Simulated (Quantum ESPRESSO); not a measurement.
# V (Im-3m): pw.x, ph.x and EPW, part 2 of 3

The plan: phonons and Wannier functions of V (Im-3m), and, if the interpolated phonons are stable, its coupling and resistivity.

Quantum ESPRESSO 7.5; DFT LDA, scalar-relativistic, plane waves, PseudoDojo 0.4.1 norm-conserving pseudopotentials.

So far. Step 2 (Relaxation): The volume ends at 12.51 Å³ an atom, -9.9 % from the start. Step 3 (Ground state): The Fermi level lies at 17.83 eV and the pressure is -0.01 GPa.

### Step 4. Phonons on the coarse mesh

ph.x gives the dynamical matrices and the changes of the potential on a coarse q mesh, which EPW interpolates.

ph.in reads:

```
phonons
&INPUTPH
  prefix       = 'x'
  outdir       = './tmp'
  tr2_ph       = 1.0d-14
  fildyn       = 'x.dyn'
  fildvscf     = 'dvscf'
  ldisp        = .true.
  nq1          = 4
  nq2          = 4
  nq3          = 4
  alpha_mix(1) = 0.5
  amass(1)     = 50.9415
/
```

Run with:

```console
$ OMP_NUM_THREADS=1 mpirun -n 4 ph.x -nk 4 -in ph.in > ph.out
```

What it wrote:

```text
[banner, memory and clock lines left out]
Program PHONON v.7.5

     ./tmp/x.save/

     IMPORTANT: XC functional enforced from input :
     Exchange-correlation= PW
                           (   1   4   0   0   0   0   0)
     Any further DFT definition will be discarded
     Please, verify this is what you really want

     G-vector sticks info

     Reading collected, re-writing distributed wavefunctions in ./tmp/

     Dynamical matrices for ( 4, 4, 4)  uniform grid of q-points
     (   8 q-points):
       N         xq(1)         xq(2)         xq(3)
       1   0.000000000   0.000000000   0.000000000
       2   0.216506351   0.216506351   0.000000000
       3  -0.433012702  -0.433012702   0.000000000
       4   0.433012702   0.216506351   0.216506351
       5   0.433012702   0.433012702   0.433012702
       6   0.000000000   0.000000000   0.433012702
       7  -0.866025404  -0.216506351  -0.216506351
       8  -0.866025404  -0.866025404  -0.866025404

     Number and degeneracy of irreps per q-point
       N         xq(1)         xq(2)         xq(3)   N irreps
       1   0.000000000   0.000000000   0.000000000       1
        3
       2   0.216506351   0.216506351   0.000000000       3
     No degeneracy
       3  -0.433012702  -0.433012702   0.000000000       3
     No degeneracy
       4   0.433012702   0.216506351   0.216506351       3
     No degeneracy
       5   0.433012702   0.433012702   0.433012702       1
        3
       6   0.000000000   0.000000000   0.433012702       2
        1   2
       7  -0.866025404  -0.216506351  -0.216506351       3
     No degeneracy
       8  -0.866025404  -0.866025404  -0.866025404       1
        3

     Saving dvscf to file. Distribute only q points, not irreducible representations.

     Calculation of q =    0.0000000   0.0000000   0.0000000

     phonons

     bravais-lattice index     =            0
     lattice parameter (alat)  =       4.7869  a.u.
     unit-cell volume          =      84.4383 (a.u.)^3
     number of atoms/cell      =            1
     number of atomic types    =            1
     kinetic-energy cut-off    =      84.0000  Ry
     charge density cut-off    =     336.0000  Ry
     convergence threshold     =      1.0E-14
     beta                      =       0.5000
     number of iterations used =            4
     Exchange-correlation= PW
                           (   1   4   0   0   0   0   0)

     celldm(1)=    4.78689  celldm(2)=    0.00000  celldm(3)=    0.00000
     celldm(4)=    0.00000  celldm(5)=    0.00000  celldm(6)=    0.00000

     crystal axes: (cart. coord. in units of alat)
               a(1) = ( -0.5774  0.5774  0.5774 )
               a(2) = (  0.5774 -0.5774  0.5774 )
               a(3) = (  0.5774  0.5774 -0.5774 )

     reciprocal axes: (cart. coord. in units 2 pi/alat)
               b(1) = ( -0.0000  0.8660  0.8660 )
               b(2) = (  0.8660 -0.0000  0.8660 )
               b(3) = (  0.8660  0.8660  0.0000 )

     Atoms inside the unit cell:

     Cartesian axes

     site n.  atom      mass           positions (alat units)
        1  V      50.9415   tau(    1) = (    0.00000    0.00000    0.00000  )

     Computing dynamical matrix for
                    q = (   0.0000000   0.0000000   0.0000000 )

     49 Sym.Ops. (with q -> -q+G )

     G cutoff =  195.0235  (   8781 G-vectors)     FFT grid: ( 27, 27, 27)

     number of k points=    72  Marzari-Vanderbilt smearing, width (Ry)=  0.0200

     PseudoPot. # 1 for V  read from file:
     ./pseudo/V.upf
     Pseudo is Norm-conserving + core correction, Zval = 13.0
     Using radial grid of 1518 points,  6 beta functions with:
                l(1) =   0
                l(2) =   0
                l(3) =   1
                l(4) =   1
                l(5) =   2
                l(6) =   2

     Mode symmetry, O_h (m-3m)  point group:

     Atomic displacements:
     There are    1 irreducible representations

     Representation     1      3 modes -  To be done

     Alpha used in Ewald sum =   2.8000

     Representation #   1 modes #   1   2   3

     Self-consistent Calculation

     Pert. #  1: Fermi energy shift (Ry) =     2.6926E-27     7.8366E-39
     Pert. #  2: Fermi energy shift (Ry) =    -2.1541E-27     0.0000E+00
     Pert. #  3: Fermi energy shift (Ry) =    -6.7316E-28     4.7020E-38

      thresh= 1.000E-02 alpha_mix =  0.500 |ddv_scf|^2 =  1.493E-05

     Pert. #  1: Fermi energy shift (Ry) =     6.0585E-28    -2.2041E-39
     Pert. #  2: Fermi energy shift (Ry) =    -1.0771E-27     1.1020E-39
     Pert. #  3: Fermi energy shift (Ry) =    -9.0035E-28    -1.3469E-39

      thresh= 3.864E-04 alpha_mix =  0.500 |ddv_scf|^2 =  2.850E-07

     Pert. #  1: Fermi energy shift (Ry) =     2.6926E-27     4.8979E-40
     Pert. #  2: Fermi energy shift (Ry) =    -3.5004E-27    -4.4387E-40
     Pert. #  3: Fermi energy shift (Ry) =     1.0518E-27     8.6096E-41

      thresh= 5.338E-05 alpha_mix =  0.500 |ddv_scf|^2 =  1.423E-08

     Pert. #  1: Fermi energy shift (Ry) =     2.9619E-27     3.2142E-40
     Pert. #  2: Fermi energy shift (Ry) =     4.0390E-28     1.0714E-40
     Pert. #  3: Fermi energy shift (Ry) =    -1.1318E-27    -6.1224E-41

      thresh= 1.193E-05 alpha_mix =  0.500 |ddv_scf|^2 =  8.016E-11

     Pert. #  1: Fermi energy shift (Ry) =     2.1541E-27     1.7219E-41
     Pert. #  2: Fermi energy shift (Ry) =    -8.0779E-28    -2.3915E-42
     Pert. #  3: Fermi energy shift (Ry) =     1.4725E-28     1.3393E-41

      thresh= 8.953E-07 alpha_mix =  0.500 |ddv_scf|^2 =  3.090E-13

     Pert. #  1: Fermi energy shift (Ry) =    -4.7121E-28    -1.0762E-42
     Pert. #  2: Fermi energy shift (Ry) =    -2.6926E-27    -4.7831E-43
     Pert. #  3: Fermi energy shift (Ry) =    -8.8352E-29    -4.1852E-43

      thresh= 5.559E-08 alpha_mix =  0.500 |ddv_scf|^2 =  3.589E-15

     End of self-consistent calculation

     Convergence has been achieved

     Number of q in the star =    1
     List of q in the star:
          1   0.000000000   0.000000000   0.000000000

     Diagonalizing the dynamical matrix

     q = (    0.000000000   0.000000000   0.000000000 )

 **************************************************************************
     freq (    1) =       0.026469 [THz] =       0.882900 [cm-1]
     freq (    2) =       0.026469 [THz] =       0.882900 [cm-1]
     freq (    3) =       0.026469 [THz] =       0.882900 [cm-1]
 **************************************************************************

     Mode symmetry, O_h (m-3m)  point group:

     freq (   1-   3) =          0.9  [cm-1]   --> T_1u G_15  G_4- I

     Calculation of q =    0.2165064   0.2165064   0.0000000

     G-vector sticks info

     Title:
[...]
thresh= 4.546E-08 alpha_mix =  0.500 |ddv_scf|^2 =  1.342E-13

[...]
End of self-consistent calculation

     Convergence has been achieved

     Representation #   2 mode #   2

     Self-consistent Calculation

[...]
End of self-consistent calculation

     Convergence has been achieved

     Representation #   3 mode #   3

     Self-consistent Calculation

[...]
thresh= 1.235E-08 alpha_mix =  0.500 |ddv_scf|^2 =  1.063E-16

     End of self-consistent calculation

     Convergence has been achieved

     Number of q in the star =   12
     List of q in the star:
          1  -0.866025404  -0.216506351  -0.216506351
          2  -0.216506351   0.866025404  -0.216506351
          3  -0.866025404   0.216506351  -0.216506351
          4   0.216506351  -0.866025404  -0.216506351
          5   0.216506351  -0.866025404   0.216506351
          6   0.866025404  -0.216506351   0.216506351
          7  -0.866025404   0.216506351   0.216506351
          8  -0.216506351   0.866025404   0.216506351
          9   0.216506351  -0.216506351   0.866025404
         10  -0.216506351  -0.216506351  -0.866025404
         11   0.216506351   0.216506351  -0.866025404
         12  -0.216506351   0.216506351   0.866025404

     Diagonalizing the dynamical matrix

     q = (   -0.866025404  -0.216506351  -0.216506351 )

 **************************************************************************
     freq (    1) =       4.996949 [THz] =     166.680270 [cm-1]
     freq (    2) =       6.522131 [THz] =     217.554871 [cm-1]
     freq (    3) =       7.451621 [THz] =     248.559310 [cm-1]
 **************************************************************************

     Mode symmetry, C_2v (mm2)  point group:

     freq (   1-   1) =        166.7  [cm-1]   --> A_1  D_1  S_1
     freq (   2-   2) =        217.6  [cm-1]   --> B_2  D_4  S_4
     freq (   3-   3) =        248.6  [cm-1]   --> B_1  D_3  S_3

     Calculation of q =   -0.8660254  -0.8660254  -0.8660254

     G-vector sticks info

     Title:
     phonons

     bravais-lattice index     =            0
     lattice parameter (alat)  =       4.7869  a.u.
     unit-cell volume          =      84.4383 (a.u.)^3
     number of atoms/cell      =            1
     number of atomic types    =            1
     number of electrons       =        13.00
     number of Kohn-Sham states=           11
     kinetic-energy cutoff     =      84.0000  Ry
     charge density cutoff     =     336.0000  Ry
     Exchange-correlation= PW
                           (   1   4   0   0   0   0   0)

     celldm(1)=   4.786893  celldm(2)=   0.000000  celldm(3)=   0.000000
     celldm(4)=   0.000000  celldm(5)=   0.000000  celldm(6)=   0.000000

     crystal axes: (cart. coord. in units of alat)
               a(1) = (  -0.577350   0.577350   0.577350 )
               a(2) = (   0.577350  -0.577350   0.577350 )
               a(3) = (   0.577350   0.577350  -0.577350 )

     reciprocal axes: (cart. coord. in units 2 pi/alat)
               b(1) = ( -0.000000  0.866025  0.866025 )
               b(2) = (  0.866025 -0.000000  0.866025 )
               b(3) = (  0.866025  0.866025  0.000000 )

     PseudoPot. # 1 for V  read from file:
     ./pseudo/V.upf
     Pseudo is Norm-conserving + core correction, Zval = 13.0
     Using radial grid of 1518 points,  6 beta functions with:
[...]
l(5) =   2
                l(6) =   2

     atomic species   valence    mass     pseudopotential
     V                13.00    50.94150     V ( 1.00)

     48 Sym. Ops., with inversion, found

   Cartesian axes

     site n.     atom                  positions (alat units)
         1        V      tau(   1) = (   0.0000000   0.0000000   0.0000000  )

     number of k points=   144  Marzari-Vanderbilt smearing, width (Ry)=  0.0200

     Number of k-points >= 100: set verbosity='high' to print them.

     Dense  grid:     8781 G-vectors     FFT dimensions: (  27,  27,  27)

     The potential is recalculated from file :
     ./tmp/_ph0/x.q_8/x.save/charge-density

     Starting wfcs are   10 atomic +    1 random wfcs

     Band Structure Calculation
     Davidson diagonalization with overlap

     ethr =  7.69E-11,  avg # of iterations = 11.9

     End of band structure calculation

     Number of k-points >= 100: set verbosity='high' to print the bands.

     the Fermi energy is    17.8307 ev

     Writing config to output data dir ./tmp/_ph0/x.q_8/x.save/ :
     XML data file

     phonons

     bravais-lattice index     =            0
     lattice parameter (alat)  =       4.7869  a.u.
     unit-cell volume          =      84.4383 (a.u.)^3
     number of atoms/cell      =            1
     number of atomic types    =            1
     kinetic-energy cut-off    =      84.0000  Ry
     charge density cut-off    =     336.0000  Ry
     convergence threshold     =      1.0E-14
     beta                      =       0.5000
     number of iterations used =            4
     Exchange-correlation= PW
                           (   1   4   0   0   0   0   0)

     celldm(1)=    4.78689  celldm(2)=    0.00000  celldm(3)=    0.00000
     celldm(4)=    0.00000  celldm(5)=    0.00000  celldm(6)=    0.00000

     crystal axes: (cart. coord. in units of alat)
               a(1) = ( -0.5774  0.5774  0.5774 )
               a(2) = (  0.5774 -0.5774  0.5774 )
               a(3) = (  0.5774  0.5774 -0.5774 )

     reciprocal axes: (cart. coord. in units 2 pi/alat)
               b(1) = ( -0.0000  0.8660  0.8660 )
               b(2) = (  0.8660 -0.0000  0.8660 )
               b(3) = (  0.8660  0.8660  0.0000 )

     Atoms inside the unit cell:

     Cartesian axes

     site n.  atom      mass           positions (alat units)
        1  V      50.9415   tau(    1) = (    0.00000    0.00000    0.00000  )

     Computing dynamical matrix for
                    q = (  -0.8660254  -0.8660254  -0.8660254 )

     49 Sym.Ops. (with q -> -q+G )

     G cutoff =  195.0235  (   8781 G-vectors)     FFT grid: ( 27, 27, 27)

     number of k points=   144  Marzari-Vanderbilt smearing, width (Ry)=  0.0200

     PseudoPot. # 1 for V  read from file:
     ./pseudo/V.upf
     Pseudo is Norm-conserving + core correction, Zval = 13.0
     Using radial grid of 1518 points,  6 beta functions with:
                l(1) =   0
                l(2) =   0
                l(3) =   1
                l(4) =   1
                l(5) =   2
                l(6) =   2

     Mode symmetry, O_h (m-3m)  point group:

     Atomic displacements:
     There are    1 irreducible representations

     Representation     1      3 modes -  To be done

     Message from routine init_vloc:
     Interpolation table for Vloc re-allocated

     Alpha used in Ewald sum =   2.8000

     Representation #   1 modes #   1   2   3

     Self-consistent Calculation

      thresh= 1.000E-02 alpha_mix =  0.500 |ddv_scf|^2 =  5.469E-05

      thresh= 7.395E-04 alpha_mix =  0.500 |ddv_scf|^2 =  3.182E-07

      thresh= 5.641E-05 alpha_mix =  0.500 |ddv_scf|^2 =  1.673E-08

      thresh= 1.294E-05 alpha_mix =  0.500 |ddv_scf|^2 =  2.650E-11

      thresh= 5.148E-07 alpha_mix =  0.500 |ddv_scf|^2 =  1.606E-12

      thresh= 1.267E-07 alpha_mix =  0.500 |ddv_scf|^2 =  6.405E-14

      thresh= 2.531E-08 alpha_mix =  0.500 |ddv_scf|^2 =  2.788E-16

     End of self-consistent calculation

     Convergence has been achieved

     Number of q in the star =    1
     List of q in the star:
          1  -0.866025404  -0.866025404  -0.866025404

     Diagonalizing the dynamical matrix

     q = (   -0.866025404  -0.866025404  -0.866025404 )

 **************************************************************************
     freq (    1) =       8.092296 [THz] =     269.929939 [cm-1]
     freq (    2) =       8.092296 [THz] =     269.929939 [cm-1]
     freq (    3) =       8.092296 [THz] =     269.929939 [cm-1]
 **************************************************************************

     Mode symmetry, O_h (m-3m)  point group:

     freq (   1-   3) =        269.9  [cm-1]   --> T_1u G_15  G_4-
```

Wall time 15 min (4 MPI ranks of Arm Neoverse V2, shared host); 59 min of CPU time.

Numbers from this step:

```
lowest frequency off the zone centre                                            : 87.88 cm⁻¹
largest magnitude of the acoustic modes at the zone centre, before the sum rule : 0.8829 cm⁻¹
```

Frequencies at the irreducible wavevectors:

```
  q1    q2     q3  star  mode 1 (cm⁻¹)  mode 2 (cm⁻¹)  mode 3 (cm⁻¹)
   0     0      0     1            0.9            0.9            0.9
   0     0   0.25    12           87.9          127.3          175.8
   0     0   -0.5     6          192.6          210.4          228.8
   0  0.25   0.25    24          141.9          166.9          237.4
0.25  0.25   0.25     2          211.8          211.8          211.8
0.25  0.25  -0.25     6          130.5          130.5          260.6
0.25  -0.5   -0.5    12          166.7          217.6          248.6
-0.5  -0.5   -0.5     1          269.9          269.9          269.9
```

The lowest mode off the zone centre lies at 87.9 cm⁻¹ and the highest of all solved modes at 270 cm⁻¹, so the solved wavevectors are stable. The acoustic modes at the centre lie within 0.88 cm⁻¹ of zero before the sum rule is imposed.

### Step 5. Bands for the check

Bands on a path serve later as the test of the Wannier interpolation; inside the frozen window, points that lie on the coarse mesh match by construction, and those between them test it.

bands.in reads:

```
&CONTROL
  calculation = 'bands'
  prefix      = 'x'
  outdir      = './tmp'
  pseudo_dir  = './pseudo'
  verbosity   = 'high'
/
&SYSTEM
  ibrav       = 0
  nat         = 1
  ntyp        = 1
  ecutwfc     = 84.0
  occupations = 'smearing'
  smearing    = 'mv'
  degauss     = 0.02
  nbnd        = 19
/
&ELECTRONS
  conv_thr = 1.0d-10
/
ATOMIC_SPECIES
 V      50.9415  V.upf
CELL_PARAMETERS angstrom
    -1.462494400    1.462494400    1.462494400
     1.462494400   -1.462494400    1.462494400
     1.462494400    1.462494400   -1.462494400
ATOMIC_POSITIONS crystal
 V      0.000000000   0.000000000   0.000000000
K_POINTS crystal
78
 0.00000000 0.00000000 0.00000000 0.01282051
 0.02631579 -0.02631579 0.02631579 0.01282051
 0.05263158 -0.05263158 0.05263158 0.01282051
 0.07894737 -0.07894737 0.07894737 0.01282051
[the list of k-points goes on]
```

Run with:

```console
$ OMP_NUM_THREADS=1 mpirun -n 4 pw.x -nk 4 -in bands.in > bands.out
```

What it wrote:

```text
[banner, memory and clock lines left out]
[...]
number of Kohn-Sham states=           19
```

Run time: 3.7 s. Hardware: 4 MPI ranks.

### Step 6. States on the coarse mesh

Wannier functions need the states on a full uniform k mesh, and the couplings need it to be a multiple of the q mesh.

nscf.in reads:

```
&CONTROL
  calculation = 'nscf'
  prefix      = 'x'
  outdir      = './tmp'
  pseudo_dir  = './pseudo'
  verbosity   = 'high'
/
&SYSTEM
  ibrav       = 0
  nat         = 1
  ntyp        = 1
  ecutwfc     = 84.0
  occupations = 'smearing'
  smearing    = 'mv'
  degauss     = 0.02
  nbnd        = 19
/
&ELECTRONS
  conv_thr = 1.0d-11
/
ATOMIC_SPECIES
 V      50.9415  V.upf
CELL_PARAMETERS angstrom
    -1.462494400    1.462494400    1.462494400
     1.462494400   -1.462494400    1.462494400
     1.462494400    1.462494400   -1.462494400
ATOMIC_POSITIONS crystal
 V      0.000000000   0.000000000   0.000000000
K_POINTS crystal
512
 0.00000000 0.00000000 0.00000000 0.00195312
 0.00000000 0.00000000 0.12500000 0.00195312
 0.00000000 0.00000000 0.25000000 0.00195312
 0.00000000 0.00000000 0.37500000 0.00195312
[the list of k-points goes on]
```

Run with:

```console
$ OMP_NUM_THREADS=1 mpirun -n 4 pw.x -nk 4 -in nscf.in > nscf.out
```

What it wrote:

```text
[banner, memory and clock lines left out]
[...]
number of Kohn-Sham states=           19
     the Fermi energy is    17.7826 ev
```

The job ended after 23 s (4 MPI ranks; 94 s of CPU time).

Numbers from this step:

| Quantity | Value |
| --- | --- |
| Fermi energy | 17.78 eV |

[end of part 2 of 3]

[The logs of pw.x and epw.x are selected lines.]

[Logs are printed without paths, hosts, clocks, repeated set-up lines and the standing remarks that a program may print on its own settings, such as how far it seeks lower states.]

[Hosts, paths, dates, database ids (printed as entryN), source tags and the programs' standing remarks are cut or masked in the printed files.]
